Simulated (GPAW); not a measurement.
# LiCl (Fm-3m): dielectric function, part 2 of 2

What do local fields and a kernel do to the response of LiCl (Fm-3m)?

GPAW 26.7.0; LDA and many-body steps on it, plane waves.

So far. Step 4 (ALDA response): The static value is 3.01. Step 5 (RPA response, local-field cutoff (8×8×8 mesh, 44 bands …): The static value is 3.36.

The database entry behind the starting cell differs from later determinations by our own check (0.1 to 0.3 % short, probably kX units), so it need not match the best structure at ambient conditions.

## (7) RPA response, scissors (8×8×8 mesh, 44 bands, screening to 50 eV, broadening 0.2 eV)

Level of this step: linear response, RPA, on LDA, plane waves, PAW (GPAW).

The input, run.py:

```python
import json
import numpy as np
from gpaw.mpi import world
from gpaw.response.df import DielectricFunction

df = DielectricFunction('full.gpw',
    ecut=50,
    nbands=44,
    eta=0.2,
    frequencies={'type': 'nonlinear', 'domega0': 0.05, 'omega2': 10.0},
    intraband=False,
    eshift=1.0,
    txt='df.txt')
res = {'optical': {}, 'eels': []}
for d in 'x':
    y0, y = df.get_dielectric_function(direction=d, xc='RPA', filename=None)
    res['optical'][d] = [y0.real, y0.imag, y.real, y.imag]
res['w'] = df.get_frequencies()
for q_c in []:
    res['eels'].append(df.get_eels_spectrum(q_c=q_c, xc='RPA', filename=None))

if world.rank == 0:
    with open('result.json', 'w') as f:
        json.dump(res, f, default=lambda x: x.tolist())
```

The run is started by

```console
$ mpirun -n 4 gpaw python run.py
```

Numbers of over 12 decimals in the logs are rounded to 6 here.

Output:

```text
Using integrator: PointIntegrator
NonLinearFrequencyDescriptor(from 0.000 to 76.484 eV, 368 points)
Nonperiodic BCs:  [False False False]
Using integrator: PointIntegrator
NonLinearFrequencyDescriptor(from 0.000 to 76.484 eV, 368 points)
Nonperiodic BCs:  [False False False]

Calculating chi0 body with:
    Ground state adapter containing:
    Number of spins: 1
    Number of kpoints: 512
    Number of irreducible kpoints: 29
    Number of completely occupied states: 4
    Number of partially occupied states: 4
    Occupied states memory: 0.565247 M / cpu

[...]
Ground state adapter containing:
    Number of spins: 1
    Number of kpoints: 512
    Number of irreducible kpoints: 29
    Number of completely occupied states: 4
    Number of partially occupied states: 4
    Occupied states memory: 0.565247 M / cpu

    Linear response parametrization:
    Number of frequency points: 368
    Planewave cutoff: 50.0
    Number of bands: 44
    Number of planewaves: 27
    Broadening (eta): 0.2
Integrating chi0 head and wings.

Symmetries of q_c:
    Direct symmetries (Uq -> q): 48
    Indirect symmetries (TUq -> q): 0
In total 48 allowed symmetries.

  [... matrices ...]
29 groups of equivalent kpoints. 94.3359375% reduction.

Integral kind: spectral function wings
```

The job ended after 3.3 s (4 MPI ranks of Arm Neoverse V2, shared host; peak memory 0.6 GiB; 13 s of CPU time).

Numbers from this step:

```yaml
eps_at_zero_frequency: 2.702
the_same_without_local_fields: 3.139
```

The static value is 2.70.

## (8) RPA response, tetrahedron integration (8×8×8 mesh, 44 bands, screening to 50 eV, broadening 0.2 eV)

Changes to run.py since step 7:

```diff
@@ -11,3 +11,3 @@
     intraband=False,
-    eshift=1.0,
+    integrationmode='tetrahedron integration',
     txt='df.txt')
```

The run is started by

```console
$ mpirun -n 4 gpaw python run.py
```

Output:

```text
Using integrator: TetrahedronIntegrator
NonLinearFrequencyDescriptor(from 0.000 to 76.484 eV, 368 points)
Nonperiodic BCs:  [False False False]
Using integrator: TetrahedronIntegrator
NonLinearFrequencyDescriptor(from 0.000 to 76.484 eV, 368 points)
Nonperiodic BCs:  [False False False]

Calculating chi0 body with:
    Ground state adapter containing:
    Number of spins: 1
    Number of kpoints: 512
    Number of irreducible kpoints: 29
    Number of completely occupied states: 4
    Number of partially occupied states: 4
    Occupied states memory: 0.565247 M / cpu

[...]
Ground state adapter containing:
    Number of spins: 1
    Number of kpoints: 512
    Number of irreducible kpoints: 29
    Number of completely occupied states: 4
    Number of partially occupied states: 4
    Occupied states memory: 0.565247 M / cpu

    Linear response parametrization:
    Number of frequency points: 368
    Planewave cutoff: 50.0
    Number of bands: 44
    Number of planewaves: 27
    Broadening (eta): 0.2
Integrating chi0 head and wings.

Symmetries of q_c:
    Direct symmetries (Uq -> q): 48
    Indirect symmetries (TUq -> q): 0
In total 48 allowed symmetries.

  [... matrices ...]
29 groups of equivalent kpoints. 94.3359375% reduction.
```

Run time: 4.3 s. Hardware: 4 MPI ranks; peak memory 0.84 GiB; 17 s of CPU time.

This step gave:

```yaml
eps_at_zero_frequency: 2.865
the_same_without_local_fields: 3.366
```

The static value is 2.87.

The ε₂ has structure finer than the step of the table below, so its rows give means over 1 eV, whole bins alone (the curve runs from 0 to 39.8 eV). Peaks (eV: height): xx, no local fields 8.8: 6.11, 10.0: 7.10; xx, local fields 8.8: 4.33, 10.6: 3.39.

RPA, broadening 0.2 eV. The ε₂ by photon energy; means over each step:

| photon energy (eV) | xx, no local fields | xx, local fields |
| --- | --- | --- |
| 1 | 0.0110 | 0.00831 |
| 2 | 0.0240 | 0.0181 |
| 3 | 0.0419 | 0.0318 |
| 4 | 0.0717 | 0.0549 |
| 5 | 0.136 | 0.107 |
| 6 | 0.453 | 0.383 |
| 7 | 2.71 | 2.32 |
| 8 | 4.92 | 3.95 |
| 9 | 5.47 | 3.69 |
| 10 | 6.66 | 3.14 |
| 11 | 5.02 | 3.15 |
| 12 | 3.42 | 3.08 |
| 13 | 1.83 | 2.59 |
| 14 | 1.02 | 1.39 |
| 15 | 0.835 | 0.842 |
| 16 | 0.799 | 0.712 |
| 17 | 0.783 | 0.656 |
| 18 | 0.696 | 0.606 |
| 19 | 0.686 | 0.527 |
| 20 | 0.628 | 0.672 |
| 21 | 0.346 | 0.806 |
| 22 | 0.187 | 0.535 |
| 23 | 0.155 | 0.301 |
| 24 | 0.179 | 0.245 |
| 25 | 0.142 | 0.271 |
| 26 | 0.101 | 0.301 |
| 27 | 0.0712 | 0.281 |
| 28 | 0.0622 | 0.248 |
| 29 | 0.0506 | 0.222 |
| 30 | 0.0369 | 0.254 |
| 31 | 0.0278 | 0.206 |
| 32 | 0.0243 | 0.172 |
| 33 | 0.0214 | 0.131 |
| 34 | 0.0285 | 0.112 |
| 35 | 0.0269 | 0.102 |
| 36 | 0.0224 | 0.0830 |
| 37 | 0.0192 | 0.0603 |
| 38 | 0.0182 | 0.0449 |
| 39 | 0.0157 | 0.0329 |

## (9) RPA response, more bands than the file holds (8×8×8 mesh, 132 bands, screening to 30 eV, broadening 0.2 eV)

Changes to run.py since step 8:

```diff
@@ -6,4 +6,4 @@
 df = DielectricFunction('full.gpw',
-    ecut=50,
-    nbands=44,
+    ecut=30,
+    nbands=132,
     eta=0.2,
@@ -11,3 +11,2 @@
     intraband=False,
-    integrationmode='tetrahedron integration',
     txt='df.txt')
```

The run is started by

```console
$ mpirun -n 4 gpaw python run.py
```

Output:

```text

--- the script ended with ---
AssertionError: (132, 51)
```

It took 12 s on 4 MPI ranks; peak memory 0.54 GiB.

The run stopped with an error after 12 s.

The fault put into this input: more bands than the file holds.

## (10) The runs together

Times are wall times on 4 MPI ranks of Arm Neoverse V2, shared host, good to a factor of about two.

| run | ε(0) | without local fields | time |
| --- | --- | --- | --- |
| RPA response | 2.86 | 3.36 | 8.9 s |
| ALDA response | 3.01 | 3.36 | 4.2 s |
| RPA response, local-field cutoff (8×8×8 mesh, 44 bands, screening to 5 eV, broadening 0.2 eV) | 3.36 | 3.36 | 3.8 s |
| RPA response, fewer bands (8×8×8 mesh, 6 bands, screening to 50 eV, broadening 0.2 eV) | 2.49 | 2.63 | 2.6 s |
| RPA response, scissors (8×8×8 mesh, 44 bands, screening to 50 eV, broadening 0.2 eV) | 2.70 | 3.14 | 3.3 s |
| RPA response, tetrahedron integration (8×8×8 mesh, 44 bands, screening to 50 eV, broadening 0.2 eV) | 2.87 | 3.37 | 4.3 s |

## (11) Results

| Quantity | Value |
| --- | --- |
| RPA response | ε(0) 2.86 |
| ALDA response | ε(0) 3.01 |
| RPA response, local-field cutoff (8×8×8 mesh, 44 bands, screening to 5 eV, broadening 0.2 eV) | ε(0) 3.36 |
| RPA response, fewer bands (8×8×8 mesh, 6 bands, screening to 50 eV, broadening 0.2 eV) | ε(0) 2.49 |
| RPA response, scissors (8×8×8 mesh, 44 bands, screening to 50 eV, broadening 0.2 eV) | ε(0) 2.70 |
| RPA response, tetrahedron integration (8×8×8 mesh, 44 bands, screening to 50 eV, broadening 0.2 eV) | ε(0) 2.87 |

What this shows: In the optical limit the electronic ε(0) is 2.86, against 3.36 without local fields. ALDA response: ε(0) = 3.01. RPA response, local-field cutoff (8×8×8 mesh, 44 bands, screening to 5 eV, broadening 0.2 eV): ε(0) = 3.36. RPA response, fewer bands (8×8×8 mesh, 6 bands, screening to 50 eV, broadening 0.2 eV): ε(0) = 2.49. RPA response, scissors (8×8×8 mesh, 44 bands, screening to 50 eV, broadening 0.2 eV): ε(0) = 2.70. RPA response, tetrahedron integration (8×8×8 mesh, 44 bands, screening to 50 eV, broadening 0.2 eV): ε(0) = 2.87. ε(0) converges slowly with a Γ-centred mesh, and this one is not shown settled. Unless a shift is named, the levels are those of the density functional, and only a kernel with a long-range part can bind an exciton.

[Paths, hosts, dates, memory and timing lines, banners, echoed tables and standing remarks are left out of the program output.]

[Logs are printed without paths, hosts, clocks, repeated set-up lines and the standing remarks that a program may print on its own settings, such as how far it seeks lower states.]

[Runs of the session that timed out or met a known fault of the program may be left out.]

[Hosts, paths, dates, database ids (printed as entryN), source tags and the programs' standing remarks are cut or masked in the printed files.]
